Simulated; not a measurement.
# MnH2O2 (model structure): what the settings do to the optical spectrum, part 2 of 2

Aim: to see which settings the spectrum of MnH2O2 (model structure) depends on, and what each costs. The structure is a model built here, which may or may not match a known phase.

DFT, PBE+U, plane-wave PAW, default files, scalar-relativistic, independent-particle optical response without local fields.

So far. Step 4 (Functional LDA): The static polarisability goes from 0.889 to 0.951 Å, the least direct gap goes from 1.54 to 1.50 eV and the onset goes from 3.49 to 2.29 eV, at about the same cost. Step 5 (Line width, 0.03 eV): The static polarisability stays at 0.889 Å, the least direct gap stays at 1.54 eV and the onset goes from 3.49 to 2.25 eV, at about the same cost.

### Step 7. Uniaxial strain, x +2.0 %

How does the response follow a deformation of the cell?

Contents of input.yaml:

```yaml
crystal:
  lattice:
    - [3.4583099964, -0.0060245319, 0.0]
    - [1.7353025719, 2.9327773498, 0.0]
    - [0.0, 0.0, 19.07]
  atoms:
    - { symbol: Mn, position: [0.2963448491, 0.3618093629, 0.5], spin: 4.0 }
    - { symbol: O, position: [-0.0369655249, 0.0284981988, 0.5560172469] }
    - { symbol: O, position: [0.6296560132, 0.6951197369, 0.4439827531] }
    - { symbol: H, position: [0.9629762406, 0.02847026, 0.6067116715] }
    - { symbol: H, position: [0.629683952, 0.6951779714, 0.3932883285] }
magnetization:
  spin_polarized: true
kpoints:
  mp_grid: { grid: [9, 9, 1] }
scf:
  occupations: { method: gaussian, width: 0.02 }
hamiltonian:
  xc: pbe
  pseudopotentials: { kind: paw }
  hubbard: [{ species: Mn, l: d, u_eff: 3.9 }]
output:
  optics:
    e_range: [0, 12]
    de: 0.05
    sigma: 0.1
    nscf_kmesh: { grid: [12, 12, 1] }
    bands: { spectra_wanted_up_to: 12 }
```

Launch:

```sh
dft run input.yaml --threads 4 --pin off --max-ram 8192MiB --backend cpu --events-out ev --progress --plain --runs-dir out
```

Numbers of over 12 decimals in the logs are rounded to 6 here.

The log of the run:

```text
[...]
Crystal: 5 atoms, lattice volume = 193.616 Å³
Basis set: ecut = 420 eV, 3767 PW (Γ)
Bands: 22, of which v1, the nominal top of the filled ones, is band 15 counted from 1 (14 counted from 0)
[...]
k-points: 41 of 81 (time reversal used)
[...]
SCF 1 converged in 16 iterations: F = -5065.380960 eV  dr2 = 5.61e-12
[...]
SCF converged after 16 iterations
Magnetization: 5.0000 μB (17.0000 up, 12.0000 down)
[...]
Free energy (F): -5065.380960 eV
[...]
Fermi energy:    -0.340538 eV
[...]
(head of the table of spectra)
# eps_inf(xx yy zz) = 1.580074 1.576274 1.521156
# eps_inf_bands = all
# eps_inf_summed_bands(xx yy zz) = 1.519336 1.515845 1.471886
# eps_inf_completed(xx yy zz) = 1.580074 1.576274 1.521156
# k_sum = mesh_cells
# eps2_relative_error = 0.0011
# eps_inf_relative_error = 0.0057
# f_sum_n_eff(xx yy zz) = 9.975769 10.005585 12.117017 of n_electrons = 29.000000
# f_sum_n_eff_momentum_only(xx yy zz) = 7.758767 7.784741 9.804579
# n_bands = 48
# n_bands_set_by = photon_energy
# valid_up_to_ev = 16.725563
# evaluated_top_ev = 101.300000
# all_electron_strengths = true
# band_completion = completed
# lanczos_steps = 9
# wanted_up_to_ev = 12.000000
# change_inside_cells = 0.0010 (estimated)
```

The job ended after 63 s (4 threads of Intel Xeon Platinum 8488C (Sapphire Rapids), shared host; peak memory 2.5 GiB; 4.1 min of CPU time).

Read-outs, printed or worked out from the files:

- site moments: 4.318, 0.02283, 0.02283, 0.002854, 0.002854 μB
- static polarisability along x: 0.8803 Å
- onset (0.5 % absorbance, or the direct gap if higher): 3.491 eV
- strongest absorbance peak: 11.68 eV
- peak absorbance: 6.764 %
- least direct gap on the mesh: 1.613 eV
- bands summed: 48
- spectra valid up to: 16.73 eV
- program's estimate of the k-sum error in Im epsilon: 0.11 %
- electrons in the f-sum: 9.976

The atoms keep their fractional positions in the strained cell; they aren't relaxed.

The static polarisability goes from 0.889 to 0.880 Å, the least direct gap goes from 1.54 to 1.61 eV and the onset stays at 3.49 eV, at 1.7 times the base run's time.

### Step 8. Functional r2SCAN

Against step 3, at the same geometry, the functional and the cutoff change.

One rung up from the GGA: a meta-GGA.

This step: DFT, r2SCAN+U, plane-wave PAW, default files, scalar-relativistic, independent-particle optical response without local fields.

input.yaml, as its differences from that of step 7:

```diff
@@ -2,4 +2,4 @@
   lattice:
-    - [3.4583099964, -0.0060245319, 0.0]
-    - [1.7353025719, 2.9327773498, 0.0]
+    - [3.3904999965, -0.0060245319, 0.0]
+    - [1.7012770313, 2.9327773498, 0.0]
     - [0.0, 0.0, 19.07]
@@ -18,3 +18,3 @@
 hamiltonian:
-  xc: pbe
+  xc: r2scan
   pseudopotentials: { kind: paw }
```

Total energies of two functionals don't compare. The cutoff isn't typed and follows the default for these files.

The log of the run:

```text
[...]
Crystal: 5 atoms, lattice volume = 189.820 Å³
Basis set: ecut = 500 eV, 4845 PW (Γ), exchange–correlation on 100×100×576 points (64 copies of the dense FFT grid, shifted against one another)
Bands: 22, of which v1, the nominal top of the filled ones, is band 15 counted from 1 (14 counted from 0)
[...]
k-points: 25 of 81 (time reversal used)
[...]
SCF 1 converged in 18 iterations: F = -5074.111617 eV  dr2 = 3.51e-13
[...]
SCF converged after 18 iterations
Magnetization: 5.0000 μB (17.0000 up, 12.0000 down)
[...]
Free energy (F): -5074.111617 eV
[...]
Fermi energy:    -0.247597 eV
[...]
(head of the table of spectra)
# eps_inf(xx yy zz) = 1.481470 1.481458 1.458247
# eps_inf_bands = all
# eps_inf_summed_bands(xx yy zz) = 1.417507 1.417480 1.404710
# eps_inf_completed(xx yy zz) = 1.481470 1.481458 1.458247
# k_sum = mesh_cells
# eps2_relative_error = 0.0014
# eps_inf_relative_error = 0.0057
# f_sum_n_eff(xx yy zz) = 10.013219 10.012587 12.199580 of n_electrons = 29.000000
# f_sum_n_eff_momentum_only(xx yy zz) = 7.073841 7.073985 9.015235
# n_bands = 46
# n_bands_set_by = photon_energy
# valid_up_to_ev = 17.154154
# evaluated_top_ev = 105.100000
# all_electron_strengths = true
# band_completion = completed
# lanczos_steps = 10
# wanted_up_to_ev = 12.000000
# change_inside_cells = 0.0008 (estimated)
```

Elapsed: 76 s, on 4 threads; peak memory 2.2 GiB.

This step gave:

```
absolute magnetization                                : 5.001 μB
site moments                                          : 4.367, 0.02314, 0.02314, 0.002626, 0.002626 μB
static polarisability along x                         : 0.7307 Å
onset (0.5 % absorbance, or the direct gap if higher) : 4.174 eV
strongest absorbance peak                             : 9.655 eV
peak absorbance                                       : 6.102 %
least direct gap on the mesh                          : 2.261 eV
bands summed                                          : 46
spectra valid up to                                   : 17.15 eV
program's estimate of the k-sum error in Im epsilon   : 0.14 %
electrons in the f-sum                                : 10.01
```

The absorbance of the free sheet has structure finer than the step of the table below, so its rows give means over 0.5 eV, whole bins alone (the curve runs from 0 to 12 eV). Peaks (eV: height): base run 8.25: 5.65, 8.70: 6.00, 9.95: 3.93; functional r2SCAN 8.95: 5.21, 9.65: 6.10, 10.15: 6.00.

The runs together. Table of absorbance of the free sheet by photon energy; means over each step:

```csv
photon energy (eV),base run (%),functional r2SCAN (%)
1.0,0,0
1.5,0.0119,0
2.0,0.130,4.4e-4
2.5,0.419,0.0403
3.0,0.342,0.257
3.5,0.738,0.359
4.0,1.45,0.391
4.5,1.15,1.35
5.0,1.06,1.30
5.5,1.40,1.06
6.0,1.48,1.31
6.5,2.59,1.40
7.0,3.73,1.84
7.5,4.18,2.30
8.0,5.17,3.17
8.5,4.96,3.90
9.0,5.46,4.68
9.5,3.56,5.40
10.0,3.58,5.50
10.5,3.41,5.16
11.0,4.81,3.47
11.5,5.43,4.11
```

The static polarisability goes from 0.889 to 0.731 Å, the least direct gap goes from 1.54 to 2.26 eV and the onset goes from 3.49 to 4.17 eV, at 2.1 times the base run's time.

### Step 9. Runs side by side

Missteps, static runs and runs along another axis are left out of this table.

Times are for 4 threads of Intel Xeon Platinum 8488C (Sapphire Rapids), shared host. The runs compared:

```csv
no.,run,static polarisability along x (Å),"onset (0.5 % absorbance, or the direct gap if higher) (eV)",least direct gap on the mesh (eV),time,memory (GiB)
1,spectrum,0.8887,3.488,1.538,36 s,1.7
2,functional LDA,0.9514,2.294,1.496,37 s,1.7
3,"line width, 0.03 eV",0.8889,2.248,1.538,39 s,1.7
4,"uniaxial strain, x +2.0 %",0.8803,3.491,1.613,63 s,2.5
5,functional r2SCAN,0.7307,4.174,2.261,76 s,2.2
```

### Step 10. What came out

| Quantity | Value |
| --- | --- |
| static polarisability along x | 0.889 Å |
| onset (0.5 % absorbance, or the direct gap if higher) | 3.49 eV |

What this shows: The static polarisability, missteps apart, moves most in “functional r2SCAN” (-18 %) and “functional LDA” (+7 %). It changes by under 1 % in “uniaxial strain, x +2.0 %” and “line width, 0.03 eV”. The absorbance passes 0.5 % only at 3.49 eV, 1.95 eV above the least direct gap: the lowest transitions are weak or forbidden for this polarisation, or few states take part. Across the runs of step 9 the static polarisability along x runs from 0.731 Å (functional r2SCAN) to 0.951 Å (functional LDA), while the wall time spans a factor of 2.1. Excitons and phonon-assisted transitions are missing, and so are local fields. In the base run ε includes the program's bounded estimate of what the bands above those summed add. The magnetic state comes from one start and need not be the lowest. In the base run the cell is 19.1 Å high, and the in-plane polarisability is (ε − 1) times that height over 4π; a run in another cell uses its own height.

[Logs are printed without paths, hosts, clocks, repeated set-up lines and the standing remarks that a program may print on its own settings, such as how far it seeks lower states.]

[Hosts, paths, dates, database ids (printed as entryN), source tags and the programs' standing remarks are cut or masked in the printed files.]
